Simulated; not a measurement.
# Bands by layer and vacuum level of the (111) face of CsCl-type TiAl (slab Ti9Al8), part 3 of 3

Wanted: the bands by layer, the work function or ionisation potential, and valence spectra of the (111) face of CsCl-type TiAl (slab Ti9Al8).

DFT, PBEsol, plane-wave PAW, default files, scalar-relativistic (the session's first sound run).

So far, work function, upper face (eV): step 2 (relaxation) 3.25; step 3 (layer-resolved bands, DOS and potential) 3.25.

## (4) With r²SCAN

This step: DFT, r2SCAN, plane-wave PAW, default files, scalar-relativistic.

The run is repeated with r²SCAN on the same cell, to see how much the levels hang on the functional.

Contents of input.yaml:

```yaml
crystal:
  lattice:
    - [4.4958754245, 0.0, 0.0]
    - [2.2479377122, 3.8935423298, 0.0]
    - [0.0, 0.0, 27.6834676494]
  atoms:
    - { symbol: Ti, position: [0.0, 0.0, 0.7553595876] }
    - { symbol: Al, position: [0.3333333333, 0.3333333333, 0.7355387746] }
    - { symbol: Ti, position: [0.6666666667, 0.6666666667, 0.7009796557] }
    - { symbol: Al, position: [0.0, 0.0, 0.6622942999] }
    - { symbol: Ti, position: [0.3333333333, 0.3333333333, 0.6313311518] }
    - { symbol: Al, position: [0.6666666667, 0.6666666667, 0.599451059] }
    - { symbol: Ti, position: [0.0, 0.0, 0.566300706] }
    - { symbol: Al, position: [0.3333333333, 0.3333333333, 0.533150353] }
    - { symbol: Ti, position: [0.6666666667, 0.6666666667, 0.5] }
    - { symbol: Al, position: [0.0, 0.0, 0.466849647] }
    - { symbol: Ti, position: [0.3333333333, 0.3333333333, 0.433699294] }
    - { symbol: Al, position: [0.6666666667, 0.6666666667, 0.400548941] }
    - { symbol: Ti, position: [0.0, 0.0, 0.3686688482] }
    - { symbol: Al, position: [0.3333333333, 0.3333333333, 0.3377057001] }
    - { symbol: Ti, position: [0.6666666667, 0.6666666667, 0.2990203443] }
    - { symbol: Al, position: [0.0, 0.0, 0.2644612254] }
    - { symbol: Ti, position: [0.3333333333, 0.3333333333, 0.2446404124] }
kpoints:
  mp_grid: { grid: [12, 12, 1] }
scf:
  occupations: { method: fermi_dirac, width: 0.05 }
  n_extra_bands: 17
hamiltonian:
  xc: r2scan
  pseudopotentials: { kind: paw }
output:
  forces: true
  write_potential: true
  volumetric_format: []
  eigenstates:
    kpoints:
      - [-0.33333333, 0.33333333, 0.0]
      - [-0.375, 0.3125, 0.0]
      - [-0.41666667, 0.29166667, 0.0]
      - [-0.45833333, 0.27083333, 0.0]
      - [0.5, 0.25, 0.0]
      - [0.45833333, 0.22916667, 0.0]
      # [... 30 more points ...]
      - [-0.375, 0.25, 0.0]
      - [-0.35416667, 0.29166667, 0.0]
    e_range: [-8.0, 4.0]
    unfold:
      supercell_matrix: [[1, 0, 0], [0, 1, 0], [0, 0, 1]]
      layers:
        axis: 3
        edges: [0.10015, 0.318363, 0.426276, 0.573724, 0.681635, 0.899848]
```

Command:

```
$ dft run input.yaml --threads 4 --pin off --max-ram 14336MiB --backend cpu --events-out ev --progress --plain --runs-dir out
```

Numbers of over 12 decimals in the logs are rounded to 6 here.

The program printed:

```text
[...]
Crystal: 17 atoms, lattice volume = 484.596 Å³
Basis set: ecut = 500 eV, 12299 PW (Γ), exchange–correlation on 144×144×864 points (64 copies of the dense FFT grid, shifted against one another)
Bands: 83, of which v1, the nominal top of the filled ones, is band 66 counted from 1 (65 counted from 0)
Symmetry: 12 space group operations
[...]
k-points: 19 of 144
[...]
SCF iter   1: F=—  HF=-26863.156669 eV  |F-HF|=—  |Δ(HF+E_count)|=         —  Δρ=9.46e-3  dr2=1.01e0  dr2_τ=1.54e-1  ethr=1.77e-3  ⟨swp⟩=8.2  Hψ=7448  notcnv=0
[...]
SCF iter   9: F=-26863.403397 eV  HF=-26863.403397 eV  |F-HF|=3.41e-8  |Δ(HF+E_count)|=   2.16e-8  Δρ=1.33e-6  dr2=4.07e-8  dr2_τ=5.80e-10  ethr=7.58e-11  ⟨swp⟩=13.9  Hψ=12567  notcnv=0
SCF 1 converged in 9 iterations: F = -26863.403397 eV  dr2 = 4.07e-8
[...]
SCF converged after 9 iterations
Free energy (F): -26863.403397 eV
[...]
Internal energy: -26863.258138 eV  (E = F + TS)
E sigma→0 (E₀):  -26863.330768 eV
Entropy (-TS):   -0.145260 eV (-8.545 meV/atom)
Fermi energy:    5.202291 eV
[...]
--- Forces (eV/Å), atoms counted from 1 ---
  atom   1  Ti     0.00000000     0.00000000     0.21589620
  atom   2  Al    -0.00000000     0.00000000    -0.00895891
  atom   3  Ti     0.00000000     0.00000000    -0.05389868
  atom   4  Al     0.00000000    -0.00000000    -0.00687648
  atom   5  Ti     0.00000000     0.00000000     0.08288690
  atom   6  Al     0.00000000     0.00000000     0.12669854
  atom   7  Ti    -0.00000000    -0.00000000    -0.29306278
  atom   8  Al    -0.00000000     0.00000000    -0.13807144
  atom   9  Ti     0.00000000     0.00000000     0.00000000
  atom  10  Al     0.00000000     0.00000000     0.13807144
  atom  11  Ti     0.00000000     0.00000000     0.29306278
  atom  12  Al    -0.00000000     0.00000000    -0.12669854
  atom  13  Ti    -0.00000000     0.00000000    -0.08288690
  atom  14  Al    -0.00000000     0.00000000     0.00687648
  atom  15  Ti    -0.00000000     0.00000000     0.05389868
  atom  16  Al     0.00000000    -0.00000000     0.00895891
  atom  17  Ti    -0.00000000    -0.00000000    -0.21589620
  max |Σ_I F_I| component: 5.55e-17 eV/Å
--- Band table (eV; the first three rows and the last of 19) ---
  k-point 0: bands = [... 62 lower, 4.4008, 5.0991, 5.1391, 5.3201, 5.5344, 5.8326, 5.8326, 5.9297, ... 13 higher]
  k-point 1: bands = [... 62 lower, 4.4324, 5.2468, 5.2676, 5.4323, 5.4974, 5.6551, 5.6870, 5.9447, ... 13 higher]
  k-point 2: bands = [... 62 lower, 4.5233, 5.1802, 5.3979, 5.4339, 5.5097, 5.6351, 5.6685, 5.8169, ... 13 higher]
  k-point 18: bands = [... 62 lower, 4.8045, 4.8434, 4.9026, 4.9435, 4.9435, 5.1181, 5.1181, 5.2485, ... 13 higher]
```

The job ended after 85 s (4 threads of Arm Neoverse V2, shared host; peak memory 2.7 GiB; 5.6 min of CPU time).

Numbers from this step:

```
free energy               : -26863.4034 eV
energy at zero smearing   : -26863.3308 eV
smearing term TS          : 0.1453 eV
Fermi energy              : 5.202 eV
work function, upper face : 3.108 eV
work function, lower face : 3.108 eV
```

A(k,E), total over k along the path and E. Zero: Fermi level.

Ten even steps from '0' (0.2 eV⁻¹) to '9' (15.4 eV⁻¹), each cell a mean:
```
666677777666666678876544444566
999878876566766557898888889999
234565445664335665556899986422
877654443223332223334455556778
667654332211111123444444444666
543333333344444433444333454455
334333333322112222223344334333
222343223467776543323344333222
111123433333333444554433432211
122223345543334555444444321111
111112344445554433322211222211
222232221011111111100000122122
122112200100000111001000001211
322221011111111111110011110123
010000210000000001111100000111
000122111100000011112222221000
222221000000000000011111122222
123310110000000001111111112221
432001000011111100001111111234
210100010000000000100112222222
001001000110001110000012222100
000000000000000000100110000000
```
Columns: k along the path (Å⁻¹) from 0 to 2.20; rows upwards: E (eV) from -7.7 to 1.29.

Peaks of A(k,E) at the labelled points: for each region the eleven nearest the zero at most, each over 6 % of that point's highest, and the highest may be left out; weight and spread sum the levels within three half widths or 0.3 eV, so near peaks share levels. Peaks of the spectral function, the first 40 of 93 rows:

```tsv
point	weight on	E (eV)	A (1/eV)	weight near the peak	rms spread of levels (eV)
K	total	-1.68	6.198	3	0.078
K	total	-1.54	9.414	3	0.078
K	total	-1.14	6.273	3	0.1
K	total	-0.92	11.24	5	0.13
K	total	-0.8	11.3	4	0.071
K	total	-0.3	17.88	8	0.119
K	total	-0.08	13.38	8	0.148
K	total	0.02	12.09	6	0.125
K	total	0.66	18.59	7	0.108
K	total	0.92	17.47	11	0.183
K	total	1.16	12.25	7	0.133
K	top	-2.92	1.005	0.223	0
K	top	-2.36	1.876	0.452	0
K	top	-1.68	1.2	0.54	0.08
K	top	-1.54	1.638	0.54	0.08
K	top	-0.92	2.811	1.121	0.111
K	top	-0.8	2.602	0.99	0.071
K	top	-0.4	3.872	0.938	0.038
K	top	-0.08	4.185	1.457	0.099
K	top	0.68	2.001	1.253	0.124
K	top	0.96	4.699	1.994	0.147
K	top	1.14	2.437	1.606	0.097
K	middle	-3.38	1.424	0.318	0
K	middle	-2.92	1.324	0.296	0
K	middle	-2.36	2.274	0.545	0
K	middle	-1.68	1.853	0.887	0.078
K	middle	-1.54	2.723	0.887	0.078
K	middle	-1.14	2.22	0.685	0.1
K	middle	-0.8	2.391	0.683	0.068
K	middle	-0.26	7.69	2.208	0.052
K	middle	0.66	6.148	2.387	0.109
K	middle	0.88	4.486	3.128	0.197
K	middle	1.2	4.744	2.21	0.15
Γ	total	-2.42	9.14	2	0
Γ	total	-2	9.951	4	0.138
Γ	total	-1.66	21.11	6	0.037
Γ	total	-0.8	16.46	4	0
Γ	total	-0.08	8.837	3	0.096
Γ	total	0.12	6.353	4	0.172
Γ	total	0.34	6.165	4	0.216
```

The planar mean, electrostatic potential oscillates, so the rows of the table below give means over windows of 1.79 Å about each position, cut where the curve ends. Its maxima inside the range that stand out by 2 % of the span (Å: eV): 7.6: -6.49, 9.2: -4.35, 11.2: -5.07, 12.9: -4.89, 14.7: -4.89, 16.5: -5.07, 18.5: -4.35, 20.1: -6.49. Its minima: 7.0: -7.25, 7.9: -6.71, 10.1: -7.40, 11.8: -7.04, 14.1: -7.04, 15.9: -7.04, 17.6: -7.40, 19.7: -6.71, 20.6: -7.25.

From the Fermi level. Planar mean, electrostatic potential against z; means over each step:

```tsv
z (Å)	planar mean, electrostatic potential (eV)
0.90	3.11
2.69	3.10
4.47	2.91
6.27	-2.73
8.05	-6.28
9.84	-6.27
11.63	-6.36
13.43	-6.29
15.21	-6.29
17.00	-6.51
18.79	-5.60
20.59	-6.14
22.38	1.79
24.16	3.09
25.96	3.11
```

Levels are drawn here with a half width of 0.08 eV, so heights of A(k,E) don't compare between steps with other widths.

The two runs compared:

```tsv
quantity	this run	base run	difference
work function, upper face (eV)	3.1079	3.2542	-0.146
work function, lower face (eV)	3.1079	3.2542	-0.146
```

One result that differs is the work function, upper face, 3.11 eV against 3.25 eV.

## (5) Summary of results

```json
{
 "work function": "3.25 eV",
 "Ti 3d centre of the filled part above −10 eV, from the plotted curve, middle": "-1.81 eV",
 "Ti 3d centre of the filled part above −10 eV, from the plotted curve, layer 1": "-1.23 eV",
 "Ti 3d centre of the filled part above −10 eV, from the plotted curve, layer 3": "-1.50 eV"
}
```

In words: The Fermi level of the (111) face of CsCl-type TiAl (slab Ti9Al8) lies 3.25 eV below the vacuum. Only the strongest levels a point were stored, too few to count surface states. At 21.2 eV the valence spectrum has its highest listed peak within 10.5 eV at 0.4 eV (Ti 3d). At 1486.7 eV the valence spectrum has its highest listed peaks within 10.5 eV at 0.2 eV (Ti 3d), 0.4 eV (Ti 3d), 1.6 eV (Ti 3d), 2.0 eV (Ti 3d) and 5.0 eV (Al 3s). The shell named is the one with most of the intensity, cross sections included, not always the one with most states there. In the main run, from 1486.7 eV towards hard X-rays the Ti 4s share grows by 25 points, as its cross section falls more slowly with photon energy than those of the shells it gains on. With r²SCAN, the work function moves from 3.25 to 3.11 eV. The structure comes from a computed Materials Project entry, not from a measurement.

[Logs are printed without paths, hosts, clocks, repeated set-up lines and the standing remarks that a program may print on its own settings, such as how far it seeks lower states.]

[Hosts, paths, dates, database ids (printed as entryN), source tags and the programs' standing remarks are cut or masked in the printed files.]

[Maps of the electrostatic potential energy from the program leave out the sawtooth potential of an applied field or a dipole correction, so their vacuum need not be flat; work functions include it.]
